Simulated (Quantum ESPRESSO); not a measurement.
# E(M) of PrTe

How stiff is the total moment of PrTe, and does E(M) have further minima?

Program: Quantum ESPRESSO 7.5. Level of theory: PBE with U = 4.8 eV on Pr f (atomic projectors); plane waves with SSSP 1.3 efficiency PBE potentials, no spin-orbit coupling. Results are calculated unless marked as measured.

## (1) The starting structure

The structure is cubic, space group Pm-3m (No. 221). The conventional cell has a = 3.908 Å, b = 3.908 Å, c = 3.908 Å, α = 90.00°, β = 90.00°, γ = 90.00°. Nearest to Pr lie 8 Te at 3.38 Å. Te has 8 Pr at 3.38 Å nearest. Farther neighbours and most contacts between anions are not listed.

The cell comes from Materials Project 2023-11-01, a database of computed structures, and need not be the stable phase.

## (2) No moment imposed

Input file pw.in:

```
&CONTROL
  calculation = 'scf'
  prefix = 'pwscf'
  outdir = './tmp'
  pseudo_dir = './pseudo'
  disk_io = 'nowf'
  tprnfor = .true.
  tstress = .true.
/
&SYSTEM
  ibrav = 0
  celldm(1) = 8
  nat = 2
  ntyp = 2
  ecutwfc = 50
  ecutrho = 400
  nbnd = 17
  occupations = 'smearing'
  smearing = 'fd'
  degauss = 0.00367493
  nspin = 2
  starting_magnetization(1) = 0.1538
  starting_magnetization(2) = 0
/
&ELECTRONS
  conv_thr = 4d-09
  electron_maxstep = 150
  mixing_beta = 0.3
/
ATOMIC_SPECIES
Pr    140.9077 Pr.paw.z_13.atompaw.wentzcovitch.v1.2.upf
Te    127.6000 Te_pbe_v1.uspp.F.UPF
CELL_PARAMETERS alat
   0.9230291666690    0.0000000000000    0.0000000000000
   0.0000000000000    0.9230291666690    0.0000000000000
   0.0000000000000    0.0000000000000    0.9230291666690
ATOMIC_POSITIONS crystal
Pr      0.0000000000    0.0000000000    0.0000000000
Te      0.5000000000    0.5000000000    0.5000000000
K_POINTS automatic
6 6 6 0 0 0
HUBBARD {atomic}
U Pr-4f 4.8000
```

On the command line:

```console
OMP_NUM_THREADS=1 mpirun -n 2 pw.x -nk 2 -in pw.in > pw.out
```

Log:

```text
Program PWSCF v.7.5 starts

     file Pr.paw.z_13.atompaw.wentzcovitch.v1.2.upf: wavefunction(s)  6S 0P 5D 0D 0F renormalized
     Message from routine setup:
     using ibrav=0 with symmetry is DISCOURAGED, use correct ibrav instead

     K-points division:     npool     =       2
     Subspace diagonalization in iterative solution of the eigenvalue problem:

     G-vector sticks info
     --------------------
     sticks:   dense  smooth     PW     G-vecs:    dense   smooth      PW
     Sum        1741     869    261                54435    19309    3239

     Using Slab Decomposition

     bravais-lattice index     =            0
     lattice parameter (alat)  =       8.0000  a.u.
     unit-cell volume          =     402.6394 (a.u.)^3
     number of atoms/cell      =            2
     number of atomic types    =            2
     number of electrons       =        19.00
     number of Kohn-Sham states=           17
     kinetic-energy cutoff     =      50.0000  Ry
     charge density cutoff     =     400.0000  Ry
     scf convergence threshold =      4.0E-09
     mixing beta               =       0.3000
     number of iterations used =            8  plain     mixing
     Exchange-correlation= SLA  PW   PBE  PBE
                           (   1   4   3   4   0   0   0)
     Hubbard projectors: atomic
     Hubbard parameters of DFT+U (Dudarev formulation) in eV:
     U(Pr-4f) =  4.8000

     Internal variables: lda_plus_u =T, lda_plus_u_kind = 0

     Internal variables: orbital_resolved =F, hub_pot_fix =F, apply_U = F

     celldm(1)=   8.000000  celldm(2)=   0.000000  celldm(3)=   0.000000
     celldm(4)=   0.000000  celldm(5)=   0.000000  celldm(6)=   0.000000

     crystal axes: (cart. coord. in units of alat)
               a(1) = (   0.923029   0.000000   0.000000 )
               a(2) = (   0.000000   0.923029   0.000000 )
               a(3) = (   0.000000   0.000000   0.923029 )

     reciprocal axes: (cart. coord. in units 2 pi/alat)
               b(1) = (  1.083389  0.000000  0.000000 )
               b(2) = (  0.000000  1.083389  0.000000 )
               b(3) = (  0.000000  0.000000  1.083389 )

     PseudoPot. # 1 for Pr read from file:
     Pr.paw.z_13.atompaw.wentzcovitch.v1.2.upf
     Pseudo is Projector augmented-wave + core cor, Zval = 13.0
     Generated using ATOMPAW code
     Shape of augmentation charge: BESSEL
     Using radial grid of 1103 points,  8 beta functions with:
                l(1) =   0
                l(2) =   0
                l(3) =   1
                l(4) =   1
                l(5) =   2
                l(6) =   2
                l(7) =   3
                l(8) =   3
     Q(r) pseudized with 0 coefficients

     PseudoPot. # 2 for Te read from file:
     Te_pbe_v1.uspp.F.UPF
     Pseudo is Ultrasoft + core correction, Zval =  6.0
     Generated by new atomic code, or converted to UPF format
     Using radial grid of  891 points,  5 beta functions with:
                l(1) =   0
                l(2) =   0
                l(3) =   1
                l(4) =   1
                l(5) =   2
     Q(r) pseudized with  6 coefficients,  rinner =    1.800   1.800   1.800
                                                       1.800   1.800

     atomic species   valence    mass     pseudopotential
     Pr               13.00   140.90770     Pr( 1.00)
     Te                6.00   127.60000     Te( 1.00)

     Starting magnetic structure
     atomic species   magnetization
     Pr              0.154
     Te              0.000

     48 Sym. Ops., with inversion, found

   Cartesian axes

     site n.     atom                  positions (alat units)
         1        Pr     tau(   1) = (   0.0000000   0.0000000   0.0000000  )
         2        Te     tau(   2) = (   0.4615146   0.4615146   0.4615146  )

     number of k points=    20  Fermi-Dirac smearing, width (Ry)=  0.0037
                       cart. coord. in units 2pi/alat
        k(    1) = (   0.0000000   0.0000000   0.0000000), wk =   0.0046296
        k(    2) = (   0.0000000   0.0000000   0.1805649), wk =   0.0277778
        k(    3) = (   0.0000000   0.0000000   0.3611298), wk =   0.0277778
        k(    4) = (   0.0000000   0.0000000  -0.5416947), wk =   0.0138889
        k(    5) = (   0.0000000   0.1805649   0.1805649), wk =   0.0555556
        [... 15 further k-points ...]

     Dense  grid:    54435 G-vectors     FFT dimensions: (  48,  48,  48)

     Smooth grid:    19309 G-vectors     FFT dimensions: (  36,  36,  36)

     Generating pointlists ...
     new r_m :   0.3297 (alat units)  2.6379 (a.u.) for type    1
     new r_m :   0.3297 (alat units)  2.6379 (a.u.) for type    2

     Initial potential from superposition of free atoms

     starting charge      18.9924, renormalised to      19.0000

     STARTING HUBBARD OCCUPATIONS:

     =================== HUBBARD OCCUPATIONS ===================
     ------------------------ ATOM    1 ------------------------
     Tr[ns(  1)] (up, down, total) =   2.00000  0.00000  2.00000
     Atomic magnetic moment for atom   1 =   2.00000
     [... lines left out ...]
     Number of occupied Hubbard levels =    2.0000

     Atomic wfc used for Hubbard projectors are NOT orthogonalized

     Starting wfcs are   36 randomized atomic wfcs
     Checking if some PAW data can be deallocated...

     Self-consistent Calculation

     iteration #  1     ecut=    50.00 Ry     beta= 0.30
     Davidson diagonalization with overlap
     ethr =  1.00E-02,  avg # of iterations =  2.0

     =================== HUBBARD OCCUPATIONS ===================
     ------------------------ ATOM    1 ------------------------
     Tr[ns(  1)] (up, down, total) =   2.16837  0.04597  2.21433
     Atomic magnetic moment for atom   1 =   2.12240
     [... lines left out ...]
     Number of occupied Hubbard levels =    2.2143

     Threshold (ethr) on eigenvalues was too large:
     Diagonalizing with lowered threshold

     Davidson diagonalization with overlap
     ethr =  2.22E-04,  avg # of iterations =  4.3

     total energy              =    -534.73940320 Ry
     estimated scf accuracy    <       0.04089165 Ry

     total magnetization       =     2.60 Bohr mag/cell
     absolute magnetization    =     2.71 Bohr mag/cell

     iteration #  2     ecut=    50.00 Ry     beta= 0.30
     Davidson diagonalization with overlap
     ethr =  2.15E-04,  avg # of iterations =  1.2

     total energy              =    -534.82120666 Ry
     estimated scf accuracy    <       0.40664903 Ry

     total magnetization       =     2.96 Bohr mag/cell
     absolute magnetization    =     3.13 Bohr mag/cell

     iteration #  3     ecut=    50.00 Ry     beta= 0.30
     Davidson diagonalization with overlap
     ethr =  2.15E-04,  avg # of iterations =  1.0

     total energy              =    -534.84217052 Ry
     estimated scf accuracy    <       0.37623488 Ry

     total magnetization       =     2.95 Bohr mag/cell
     absolute magnetization    =     3.12 Bohr mag/cell

     [... further iterations left out ...]

     iteration # 13     ecut=    50.00 Ry     beta= 0.30
     Davidson diagonalization with overlap
     ethr =  1.43E-09,  avg # of iterations =  4.2

     total energy              =    -534.93900577 Ry
     estimated scf accuracy    <       0.00000005 Ry

     total magnetization       =     2.96 Bohr mag/cell
     absolute magnetization    =     3.11 Bohr mag/cell

     iteration # 14     ecut=    50.00 Ry     beta= 0.30
     Davidson diagonalization with overlap
     ethr =  2.74E-10,  avg # of iterations =  4.4

     total energy              =    -534.93900580 Ry
     estimated scf accuracy    <       0.00000006 Ry

     total magnetization       =     2.96 Bohr mag/cell
     absolute magnetization    =     3.11 Bohr mag/cell

     iteration # 15     ecut=    50.00 Ry     beta= 0.30
     Davidson diagonalization with overlap
     ethr =  2.74E-10,  avg # of iterations =  3.4

     total energy              =    -534.93900583 Ry
     estimated scf accuracy    <          5.3E-09 Ry

     total magnetization       =     2.96 Bohr mag/cell
     absolute magnetization    =     3.11 Bohr mag/cell

     iteration # 16     ecut=    50.00 Ry     beta= 0.30
     Davidson diagonalization with overlap
     ethr =  2.79E-11,  avg # of iterations =  4.3

     Magnetic moment per site  (integrated on atomic sphere of radius R)
     atom   1 (R=0.330)  charge= 11.0167  magn=  2.7307
     atom   2 (R=0.330)  charge=  4.9657  magn= -0.0684

     End of self-consistent calculation

     =================== HUBBARD OCCUPATIONS ===================
     ------------------------ ATOM    1 ------------------------
     Tr[ns(  1)] (up, down, total) =   2.65444  0.03141  2.68585
     Atomic magnetic moment for atom   1 =   2.62303
     [... lines left out ...]
     Number of occupied Hubbard levels =    2.6859

     [... lines left out ...]
     the Fermi energy is    10.9912 ev

!    total energy              =    -534.93900584 Ry
     estimated scf accuracy    <          1.6E-10 Ry
     smearing contrib. (-TS)   =      -0.00092066 Ry
     internal energy E=F+TS    =    -534.93808518 Ry

     The total energy is F=E-TS. E is the sum of the following terms:
     one-electron contribution =     -12.90777926 Ry
     hartree contribution      =      20.07335894 Ry
     xc contribution           =     -26.90180433 Ry
     ewald contribution        =     -95.71040929 Ry
     Hubbard energy            =       0.06757162 Ry
     one-center paw contrib.   =    -419.55902285 Ry

     total magnetization       =     2.96 Bohr mag/cell
     absolute magnetization    =     3.11 Bohr mag/cell

     convergence has been achieved in  16 iterations

     Forces acting on atoms (cartesian axes, Ry/au):

     atom    1 type  1   force =     0.00000000    0.00000000    0.00000000
     atom    2 type  2   force =     0.00000000    0.00000000    0.00000000

     Total force =     0.000000     Total SCF correction =     0.000000

     Computing stress (Cartesian axis) and pressure

          total   stress  (Ry/bohr**3)                   (kbar)     P=       37.13
   0.00025242   0.00000000   0.00000000           37.13        0.00        0.00
   0.00000000   0.00025242   0.00000000            0.00       37.13        0.00
   0.00000000   0.00000000   0.00025242            0.00        0.00       37.13

=------------------------------------------------------------------------------=
   JOB DONE.
=------------------------------------------------------------------------------=
```

Elapsed: 56 s, on 2 MPI ranks of Arm Neoverse V2, shared host; peak memory 0.67 GiB.

Spin moment in the atom's sphere by atom:

```
atom  spin moment in the atom's sphere (μB)
 Pr1                                   2.73
 Te2                                  -0.07
```

Read from the output:

- smearing term TS: 0.01253 eV
- pressure: 3.713 GPa
- magnetization: 2.963 μB
- absolute magnetization: 3.109 μB
- final state: ferromagnetic

## (3) Moment fixed at 0 μB

The two spin channels are filled to separate Fermi energies, so that the total moment meets the target. Half of the up one less the down one is the slope dE/dM.

pw.in: that of step 2 with these lines changed.

```diff
@@ -16,3 +16,3 @@
   ecutrho = 400
-  nbnd = 17
+  nbnd = 18
   occupations = 'smearing'
@@ -21,4 +21,5 @@
   nspin = 2
-  starting_magnetization(1) = 0.1538
+  starting_magnetization(1) = 0.0077
   starting_magnetization(2) = 0
+  tot_magnetization = 0
 /
```

Log:

```text
     [... lines left out ...]
Program PWSCF v.7.5 starts
     [... lines left out ...]
     number of atoms/cell      =            2
     [... lines left out ...]
     number of electrons       =        19.00 (up:   9.50, down:   9.50)
     number of Kohn-Sham states=           18
     kinetic-energy cutoff     =      50.0000  Ry
     charge density cutoff     =     400.0000  Ry
     scf convergence threshold =      4.0E-09
     [... lines left out ...]
     48 Sym. Ops., with inversion, found
     [... lines left out ...]
     number of k points=    20  Fermi-Dirac smearing, width (Ry)=  0.0037
     [... lines left out ...]
     iteration # 44     ecut=    50.00 Ry     beta= 0.30
     [... lines left out ...]
     Magnetic moment per site  (integrated on atomic sphere of radius R)
     atom   1 (R=0.330)  charge= 10.9564  magn=  1.1786
     atom   2 (R=0.330)  charge=  4.8244  magn= -0.3904
     [... lines left out ...]
     Tr[ns(  1)] (up, down, total) =   2.03033  0.09587  2.12620
     [... lines left out ...]
     the spin up/dw Fermi energies are     9.3312   12.5745 ev
!    total energy              =    -534.74473314 Ry
     estimated scf accuracy    <          2.8E-09 Ry
     smearing contrib. (-TS)   =      -0.00664377 Ry
     [... lines left out ...]
     total magnetization       =     0.00 Bohr mag/cell
     absolute magnetization    =     3.19 Bohr mag/cell
     convergence has been achieved in  44 iterations
     [... lines left out ...]
     Total force =     0.000000     Total SCF correction =     0.000000
     [... lines left out ...]
          total   stress  (Ry/bohr**3)                   (kbar)     P=       13.19
     [... lines left out ...]
```

Run time: 2.1 min. Hardware: 2 MPI ranks; peak memory 0.67 GiB.

Numbers from this step:

- magnetization: 0 μB
- absolute magnetization: 3.185 μB
- half the difference of the two Fermi energies: -1622 meV
- largest moment: 1.179 μB

## (4) Moment fixed at 0.5 μB

pw.in: that of step 3 with these lines changed.

```diff
@@ -21,5 +21,5 @@
   nspin = 2
-  starting_magnetization(1) = 0.0077
+  starting_magnetization(1) = 0.0385
   starting_magnetization(2) = 0
-  tot_magnetization = 0
+  tot_magnetization = 0.5
 /
```

Log:

```text
     [... lines left out ...]
Program PWSCF v.7.5 starts
     [... lines left out ...]
     number of atoms/cell      =            2
     [... lines left out ...]
     number of electrons       =        19.00 (up:   9.75, down:   9.25)
     number of Kohn-Sham states=           18
     kinetic-energy cutoff     =      50.0000  Ry
     charge density cutoff     =     400.0000  Ry
     scf convergence threshold =      4.0E-09
     [... lines left out ...]
     48 Sym. Ops., with inversion, found
     [... lines left out ...]
     number of k points=    20  Fermi-Dirac smearing, width (Ry)=  0.0037
     [... lines left out ...]
     iteration # 20     ecut=    50.00 Ry     beta= 0.30
     [... lines left out ...]
     Magnetic moment per site  (integrated on atomic sphere of radius R)
     atom   1 (R=0.330)  charge= 10.9473  magn=  1.4360
     atom   2 (R=0.330)  charge=  4.8619  magn= -0.2897
     [... lines left out ...]
     Tr[ns(  1)] (up, down, total) =   2.13656  0.06700  2.20356
     [... lines left out ...]
     the spin up/dw Fermi energies are     9.5087   12.5616 ev
!    total energy              =    -534.80269631 Ry
     estimated scf accuracy    <          1.9E-09 Ry
     smearing contrib. (-TS)   =      -0.00589629 Ry
     [... lines left out ...]
     total magnetization       =     0.50 Bohr mag/cell
     absolute magnetization    =     2.98 Bohr mag/cell
     convergence has been achieved in  20 iterations
     [... lines left out ...]
     Total force =     0.000000     Total SCF correction =     0.000000
     [... lines left out ...]
          total   stress  (Ry/bohr**3)                   (kbar)     P=       13.92
     [... lines left out ...]
```

The job ended after 63 s (2 MPI ranks; peak memory 0.68 GiB; 2.1 min of CPU time).

Spin moment in the atom's sphere by atom:

```
atom  spin moment in the atom's sphere (μB)
 Pr1                                   1.44
 Te2                                  -0.29
```

Numbers from this step:

```
magnetization                                 : 0.5 μB
absolute magnetization                        : 2.976 μB
half the difference of the two Fermi energies : -1526 meV
```

[end of part 1 of 2]

[Logs and program files are shortened in this print: banners, set-up blocks, solver, clock and traceback lines can be left out without a mark of their own.]

[Logs are printed without paths, hosts, clocks, repeated set-up lines and the standing remarks that a program may print on its own settings, such as how far it seeks lower states.]

[Hosts, paths, dates, database ids (printed as entryN), source tags and the programs' standing remarks are cut or masked in the printed files.]

[Where a cell is said to come from a database of computed structures, the database is the Materials Project.]
